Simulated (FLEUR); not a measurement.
## Collinear magnetic orders of CeAg with FLEUR

Wanted: the moments of CeAg and the energy of each order that was tried.

Main program and level: FLEUR MaX-R8.1; PBE with U = 6 eV on Ce f; all-electron FLAPW, Dirac cores, scalar-relativistic bands.

### Step 1. The starting structure

Symmetry: P4/mmm, No. 123, tetragonal system. The conventional cell has a = 3.739 Å, b = 3.739 Å, c = 3.811 Å, α = 90.00°, β = 90.00°, γ = 90.00°. Nearest to Ce lie 8 Ag at 3.26 Å. Nearest to Ag lie 8 Ce at 3.26 Å. Farther neighbours are not listed.

### Step 2. Order 1, typed as ferro +

The parallel start comes first: it shows whether parallel moments hold. The U counters the self-interaction that shrinks the moments of a localised shell.

The file n_mmp_mat seeds the f occupations with whole cubic orbitals by Hund's first rule, so that the U acts from the first pass. inpgen writes inp.xml from crystal.txt; cutoffs, mixing, functional, smearing and local orbitals are then set in the file. The k list default-1 (kpts.xml, not shown) is a Γ-centred 6×6×6 mesh; where the ranks do not divide the number of points, some are split in two of half the weight.

The input, inp.xml:

```
<?xml version="1.0" encoding="UTF-8" standalone="no"?>
<fleurInput fleurInputVersion="0.39">
   <comment>
      CeAg
   </comment>
   <calculationSetup>
      <cutoffs Kmax="3.6" Gmax="10.8" GmaxXC="10.8" numbands="0"/>
      <scfLoop itmax="130" minDistance="0.0001" maxIterBroyd="15" imix="Anderson" alpha="0.05" precondParam="0.0" spinf="2.0" sdNocoIR="T"/>
      <coreElectrons ctail="T" frcor="F" kcrel="0" coretail_lmax="0"/>
      <xcFunctional name="pbe" relativisticCorrections="F"/>
      <magnetism jspins="2"/>
      <soc l_soc="F" theta="0.0" phi="0.0" spav="F"/>
      <expertModes spex="0" secvar="F"/>
      <geometryOptimization l_f="F" forcealpha="1.0" forcemix="BFGS" epsdisp="0.00001" epsforce="0.00001"/>
      <ldaU l_linMix="F" mixParam="0.05" spinf="1.0"/>
   </calculationSetup>
   <cell>
      <bzIntegration valenceElectrons="29.0" mode="hist" fermiSmearingEnergy="0.00183747">
         <kPointListSelection listName="default-1"/>
         <xi:include xmlns:xi="http://www.w3.org/2001/XInclude" href="kpts.xml"> </xi:include>
      </bzIntegration>
      <xi:include xmlns:xi="http://www.w3.org/2001/XInclude" href="sym.xml"> </xi:include>
      <bulkLattice scale="1.0">
         <bravaisMatrix>
            <row-1>    7.0656859798793992     0.0000000000000000     0.0000000000000000</row-1>
            <row-2>    0.0000000000000000     7.0656859798793992     0.0000000000000000</row-2>
            <row-3>    0.0000000000000000     0.0000000000000000     7.2017462608505998</row-3>
         </bravaisMatrix>
      </bulkLattice>
   </cell>
   <atomSpecies>
      <species name="Cerium (Ce1.001" element="Ce" atomicNumber="58">
         <mtSphere radius="2.8" gridPoints="925" logIncrement="0.014"/>
         <atomicCutoffs lmax="10" lnonsphr="8"/>
         <electronConfig flipSpins="F">
            <coreConfig>(1s1/2) (2s1/2) (2p1/2) (2p3/2) (3s1/2) (3p1/2) (3p3/2) (4s1/2) (3d3/2) (3d5/2) (4p1/2) (4p3/2) (4d3/2) (4d5/2)</coreConfig>
            <valenceConfig>(5s1/2) (5p1/2) (5p3/2) (6s1/2) (5d3/2) (5d5/2) (4f5/2) (4f7/2)</valenceConfig>
            <stateOccupation state="(5d3/2)" spinUp="0.2" spinDown="0.2"/>
            <stateOccupation state="(5d5/2)" spinUp="0.3005" spinDown="0.2995"/>
            <stateOccupation state="(4f5/2)" spinUp="0.4285714285714" spinDown="0.0"/>
            <stateOccupation state="(4f7/2)" spinUp="0.5714285714286" spinDown="0.0"/>
         </electronConfig>
         <energyParameters s="6" p="6" d="5" f="4"/>
         <ldaU l="3" U="6.0" J="0.0" l_amf="F"/>
         <lo type="SCLO" l="0" n="5" eDeriv="0"/>
         <lo type="SCLO" l="1" n="5" eDeriv="0"/>
      </species>
      <species name="Silver (Ag)" element="Ag" atomicNumber="47">
         <mtSphere radius="2.8" gridPoints="925" logIncrement="0.014"/>
         <atomicCutoffs lmax="10" lnonsphr="8"/>
         <electronConfig flipSpins="F">
            <coreConfig>(1s1/2) (2s1/2) (2p1/2) (2p3/2) (3s1/2) (3p1/2) (3p3/2) (4s1/2) (3d3/2) (3d5/2)</coreConfig>
            <valenceConfig>(4p1/2) (4p3/2) (5s1/2) (4d3/2) (4d5/2)</valenceConfig>
            <stateOccupation state="(5s1/2)" spinUp="0.500000" spinDown="0.500000"/>
         </electronConfig>
         <energyParameters s="5" p="5" d="4" f="4"/>
         <lo type="SCLO" l="1" n="4" eDeriv="0"/>
      </species>
   </atomSpecies>
   <atomGroups>
      <atomGroup species="Cerium (Ce1.001">
         <relPos label="                   1">1.000/2.000 1.000/2.000 1.000/2.000</relPos>
         <force calculate="T" relaxXYZ="TTT"/>
      </atomGroup>
      <atomGroup species="Silver (Ag)">
         <relPos label="                   2">.0000000000 .0000000000 .0000000000</relPos>
         <force calculate="T" relaxXYZ="TTT"/>
      </atomGroup>
   </atomGroups>
   <output dos="F" band="F" slice="F">
      <bandDOS minEnergy="-.5*Htr" maxEnergy="0.5*Htr" sigma="0.015" storeEVData="T"/>
      <plotting iplot="0" polar="F">
         <plot TwoD="T" vec1="  1.0  0.0  0.0" vec2="  0.0  1.0  0.0" vec3="  0.0  0.0  1.0" zero="  0.0  0.0  0.0" file="plot"/>
      </plotting>
      <moessbauerParams electricFieldGradient="F" isomerShift="F" coreHyperfine="F" valenceHyperfine="F"/>
   </output>
</fleurInput>
```

The input, crystal.txt:

```
CeAg
&input film=F cartesian=F /
3.73900000000  0.00000000000  0.00000000000
0.00000000000  3.73900000000  0.00000000000
0.00000000000  0.00000000000  3.81100000000
1.8897261246
1.0 1.0 1.0

2
58 0.50000000000  0.50000000000  0.50000000000 : 1.001
47 0.00000000000  0.00000000000  0.00000000000

&kpt div1=6 div2=6 div3=6 gamma=T /
```

Started as:

```bash
OMP_NUM_THREADS=1 inpgen -f crystal.txt > inpgen.log  # inp.xml is then edited as shown
OMP_NUM_THREADS=1 mpirun -n 4 fleur_MPI > fleur.log
```

Output:

```text
Welcome to FLEUR        (www.flapw.de)
      MaX-Release 8.1          (www.max-centre.eu)

 ========== k-point set info ==========
 Selected k-point list: default-1
 k-point list type: mesh
 6 x 6 x 6
 Number of k points: 40

 ------------Calculation Setup---------------------------
 Number of MPI-tasks      :            4
 Number of PE/node        :            4
 Number of OMP-threads    :            1
 k-points in parallel     :            4
 pe's per k-point         :            1
 No of k-point loops      :           10
 Eigenvalue solver        :       lapack
 Number of basis functions:          312
 Approximate size of matrices (H+S) per k-point:         0.001 GB
 --------------------------------------------------------
 Iteration:     1   Distance:      20.39703477 me/bohr^3
 Iteration:     2   Distance:      18.53581492 me/bohr^3
 Iteration:     3   Distance:      11.63334694 me/bohr^3
 Iteration:     4   Distance:       9.28023525 me/bohr^3
 Iteration:     5   Distance:       1.26075462 me/bohr^3
 Iteration:     6   Distance:       0.88576545 me/bohr^3
 Iteration:     7   Distance:       0.51540541 me/bohr^3
 Iteration:     8   Distance:       0.07930994 me/bohr^3
 Iteration:     9   Distance:       0.05880612 me/bohr^3
 Iteration:    10   Distance:       0.02158330 me/bohr^3
 Iteration:    11   Distance:       0.02216308 me/bohr^3
 Iteration:    12   Distance:       0.00830607 me/bohr^3
 Iteration:    13   Distance:       0.00408521 me/bohr^3
 Iteration:    14   Distance:       0.00355017 me/bohr^3
 Iteration:    15   Distance:       0.00099474 me/bohr^3
 Iteration:    16   Distance:       0.00079881 me/bohr^3
 Iteration:    17   Distance:       0.00058252 me/bohr^3
 Iteration:    18   Distance:       0.00027669 me/bohr^3
 Iteration:    19   Distance:       0.00014379 me/bohr^3
 Iteration:    20   Distance:       0.00006634 me/bohr^3

 ********************************************************************
 Run finished successfully
 Stop message:
   all done
 ********************************************************************

--- out.xml (last complete iteration) ---
<iteration numberForCurrentRun="   20" overallNumber="   20">
         [... left out ...]
         <bandgap value="0.0918275498" units="eV"/>
         <sumValenceSingleParticleEnergies value="-11.2794051496" units="Htr"/>
         <FermiEnergy value="0.3311732892" units="Htr"/>
         <valenceDensity>
            <mtCharges spin="1">
               <mtCharge atomType="1" total="5.3128840" s="1.0556484" p="2.8545713" d="0.4039653" f="0.9967678"/>
               <mtCharge atomType="2" total="8.2308326" s="0.3664575" p="3.1972681" d="4.6597699" f="0.0054537"/>
            </mtCharges>
            <mtCharges spin="2">
               <mtCharge atomType="1" total="4.3087743" s="1.0534064" p="2.8476467" d="0.3826928" f="0.0231603"/>
               <mtCharge atomType="2" total="8.2294200" s="0.3710561" p="3.1886686" d="4.6631400" f="0.0049542"/>
            </mtCharges>
            <spinDependentCharge spin="1" total="15.0170234" interstitial="1.4733069" mtSpheres="13.5437166"/>
            <spinDependentCharge spin="2" total="13.9829766" interstitial="1.4447822" mtSpheres="12.5381944"/>
            <totalCharge value="29.0000000000"/>
         </valenceDensity>
         [... left out ...]
         <allElectronCharges>
            <spinDependentCharge spin="1" total="53.0170234" interstitial="1.4734504" mtSpheres="51.5435731"/>
            <spinDependentCharge spin="2" total="51.9829766" interstitial="1.4449273" mtSpheres="50.5380492"/>
            <totalCharge value="104.9999999738"/>
         </allElectronCharges>
         <magneticMomentsInMTSpheres units="muBohr">
            <globalMagMoment atomType="1" vec="0.00000   0.00000   1.00411"/>
            <localMagMoment atomType="1" vec="0.00000   0.00000   1.00411"/>
            <globalMagMoment atomType="2" vec="0.00000   0.00000   0.00141"/>
            <localMagMoment atomType="2" vec="0.00000   0.00000   0.00141"/>
         </magneticMomentsInMTSpheres>
         <moessbauerParams unitsHFF="kG" unitsIS="e/bohr^3" unitsEFG="Htr/bohr^2">
         </moessbauerParams>
         <totalEnergy value="   -14182.6680619484" units="Htr">
            <sumOfEigenvalues value="    -8651.6469542752">
               <coreElectrons value="-8640.3675491255"/>
               <valenceElectrons value="-11.2794051496"/>
            </sumOfEigenvalues>
            <densityCoulombPotentialIntegral value="-23257.5166792948"/>
            <densityEffectivePotentialIntegral value="-23727.2125122117"/>
            <chargeDenXCDenIntegral value="-359.7935260556"/>
            <FockExchangeEnergyValence value="0.0000000000"/>
            <FockExchangeEnergyCore value="0.0000000000"/>
            <atomTypeDependentContributions atomType="1">
               <electronNucleiInteractionDifferentMTs value="10781.0726315893"/>
               <MadelungTerm value="-31.4678405014"/>
            </atomTypeDependentContributions>
            <atomTypeDependentContributions atomType="2">
               <electronNucleiInteractionDifferentMTs value="6443.9240508902"/>
               <MadelungTerm value="-13.3222424561"/>
            </atomTypeDependentContributions>
            <dftUCorrection value="-0.1050112551"/>
            <tkbTimesEntropy value="0.0004627080"/>
            <freeEnergy value="-14182.6685246564"/>
            <extrapolationTo0K value="-14182.6682933024"/>
         </totalEnergy>
         <ldaUDensityMatrix>
            <densityMatrixFor spin="1" atomType="1" uIndex="1" l="3" U="6.00000000" J="0.00000000">
               (+0.00334,+0.00000) (+0.00000,+0.00000) (+0.00000,+0.00000) (+0.00000,+0.00000) (-0.00073,+0.00000) (+0.00000,+0.00000) (+0.00000,+0.00000)
               (+0.00000,+0.00000) (+0.49004,+0.00000) (+0.00000,+0.00000) (+0.00000,+0.00000) (+0.00000,+0.00000) (-0.48584,+0.00000) (+0.00000,+0.00000)
               (+0.00000,+0.00000) (+0.00000,+0.00000) (+0.00365,+0.00000) (+0.00000,+0.00000) (+0.00000,+0.00000) (+0.00000,+0.00000) (-0.00073,+0.00000)
               (+0.00000,+0.00000) (+0.00000,+0.00000) (+0.00000,+0.00000) (+0.00269,+0.00000) (+0.00000,+0.00000) (+0.00000,+0.00000) (+0.00000,+0.00000)
               (-0.00073,+0.00000) (+0.00000,+0.00000) (+0.00000,+0.00000) (+0.00000,+0.00000) (+0.00365,+0.00000) (+0.00000,+0.00000) (+0.00000,+0.00000)
               (+0.00000,+0.00000) (-0.48584,+0.00000) (+0.00000,+0.00000) (+0.00000,+0.00000) (+0.00000,+0.00000) (+0.49004,+0.00000) (+0.00000,+0.00000)
               (+0.00000,+0.00000) (+0.00000,+0.00000) (-0.00073,+0.00000) (+0.00000,+0.00000) (+0.00000,+0.00000) (+0.00000,+0.00000) (+0.00334,+0.00000)
            </densityMatrixFor>
            <densityMatrixFor spin="2" atomType="1" uIndex="1" l="3" U="6.00000000" J="0.00000000">
               (+0.00313,+0.00000) (+0.00000,+0.00000) (+0.00000,+0.00000) (+0.00000,+0.00000) (-0.00056,+0.00000) (+0.00000,+0.00000) (+0.00000,+0.00000)
               (+0.00000,+0.00000) (+0.00372,+0.00000) (+0.00000,+0.00000) (+0.00000,+0.00000) (+0.00000,+0.00000) (+0.00011,+0.00000) (+0.00000,+0.00000)
               (+0.00000,+0.00000) (+0.00000,+0.00000) (+0.00341,+0.00000) (+0.00000,+0.00000) (+0.00000,+0.00000) (+0.00000,+0.00000) (-0.00056,+0.00000)
               (+0.00000,+0.00000) (+0.00000,+0.00000) (+0.00000,+0.00000) (+0.00264,+0.00000) (+0.00000,+0.00000) (+0.00000,+0.00000) (+0.00000,+0.00000)
               (-0.00056,+0.00000) (+0.00000,+0.00000) (+0.00000,+0.00000) (+0.00000,+0.00000) (+0.00341,+0.00000) (+0.00000,+0.00000) (+0.00000,+0.00000)
               (+0.00000,+0.00000) (+0.00011,+0.00000) (+0.00000,+0.00000) (+0.00000,+0.00000) (+0.00000,+0.00000) (+0.00372,+0.00000) (+0.00000,+0.00000)
               (+0.00000,+0.00000) (+0.00000,+0.00000) (-0.00056,+0.00000) (+0.00000,+0.00000) (+0.00000,+0.00000) (+0.00000,+0.00000) (+0.00313,+0.00000)
            </densityMatrixFor>
         </ldaUDensityMatrix>
         <ldaUDensityMatrixConvergence>
            <distance spin="1" distance="0.000001"/>
            <distance spin="2" distance="0.000000"/>
         </ldaUDensityMatrixConvergence>
         <densityConvergence units="me/bohr^3">
            <chargeDensity spin="1" distance="0.0000453257"/>
            <chargeDensity spin="2" distance="0.0000479225"/>
            <overallChargeDensity distance="0.0000663360"/>
            <spinDensity distance="0.0000655858"/>
         </densityConvergence>
      </iteration>
```

Elapsed: 27 s, on 4 MPI ranks of Intel Xeon Platinum 8488C (Sapphire Rapids), shared host; peak memory 0.3 GiB; 1.8 min of CPU time.

Read from the output:

```yaml
free_energy: -385930.0712 eV
program_s_band_gap_on_this_mesh_in_a_metal_only_a_level_spacing: 0.09183 eV
magnetization: 1.034 μB
final_state: ferromagnetic
largest_moment: 1.004 μB
```

After 20 cycles the largest moment stands at 1.00 μB.

[end of part 1 of 3]

[Logs and program files are shortened in this print: banners, set-up blocks, solver, clock and traceback lines can be left out without a mark of their own.]

[Logs are printed without paths, hosts, clocks, repeated set-up lines and the standing remarks that a program may print on its own settings, such as how far it seeks lower states.]

[Hosts, paths, dates, database ids (printed as entryN), source tags and the programs' standing remarks are cut or masked in the printed files.]

[Where a cell is said to come from a database of computed structures, the database is the Materials Project.]
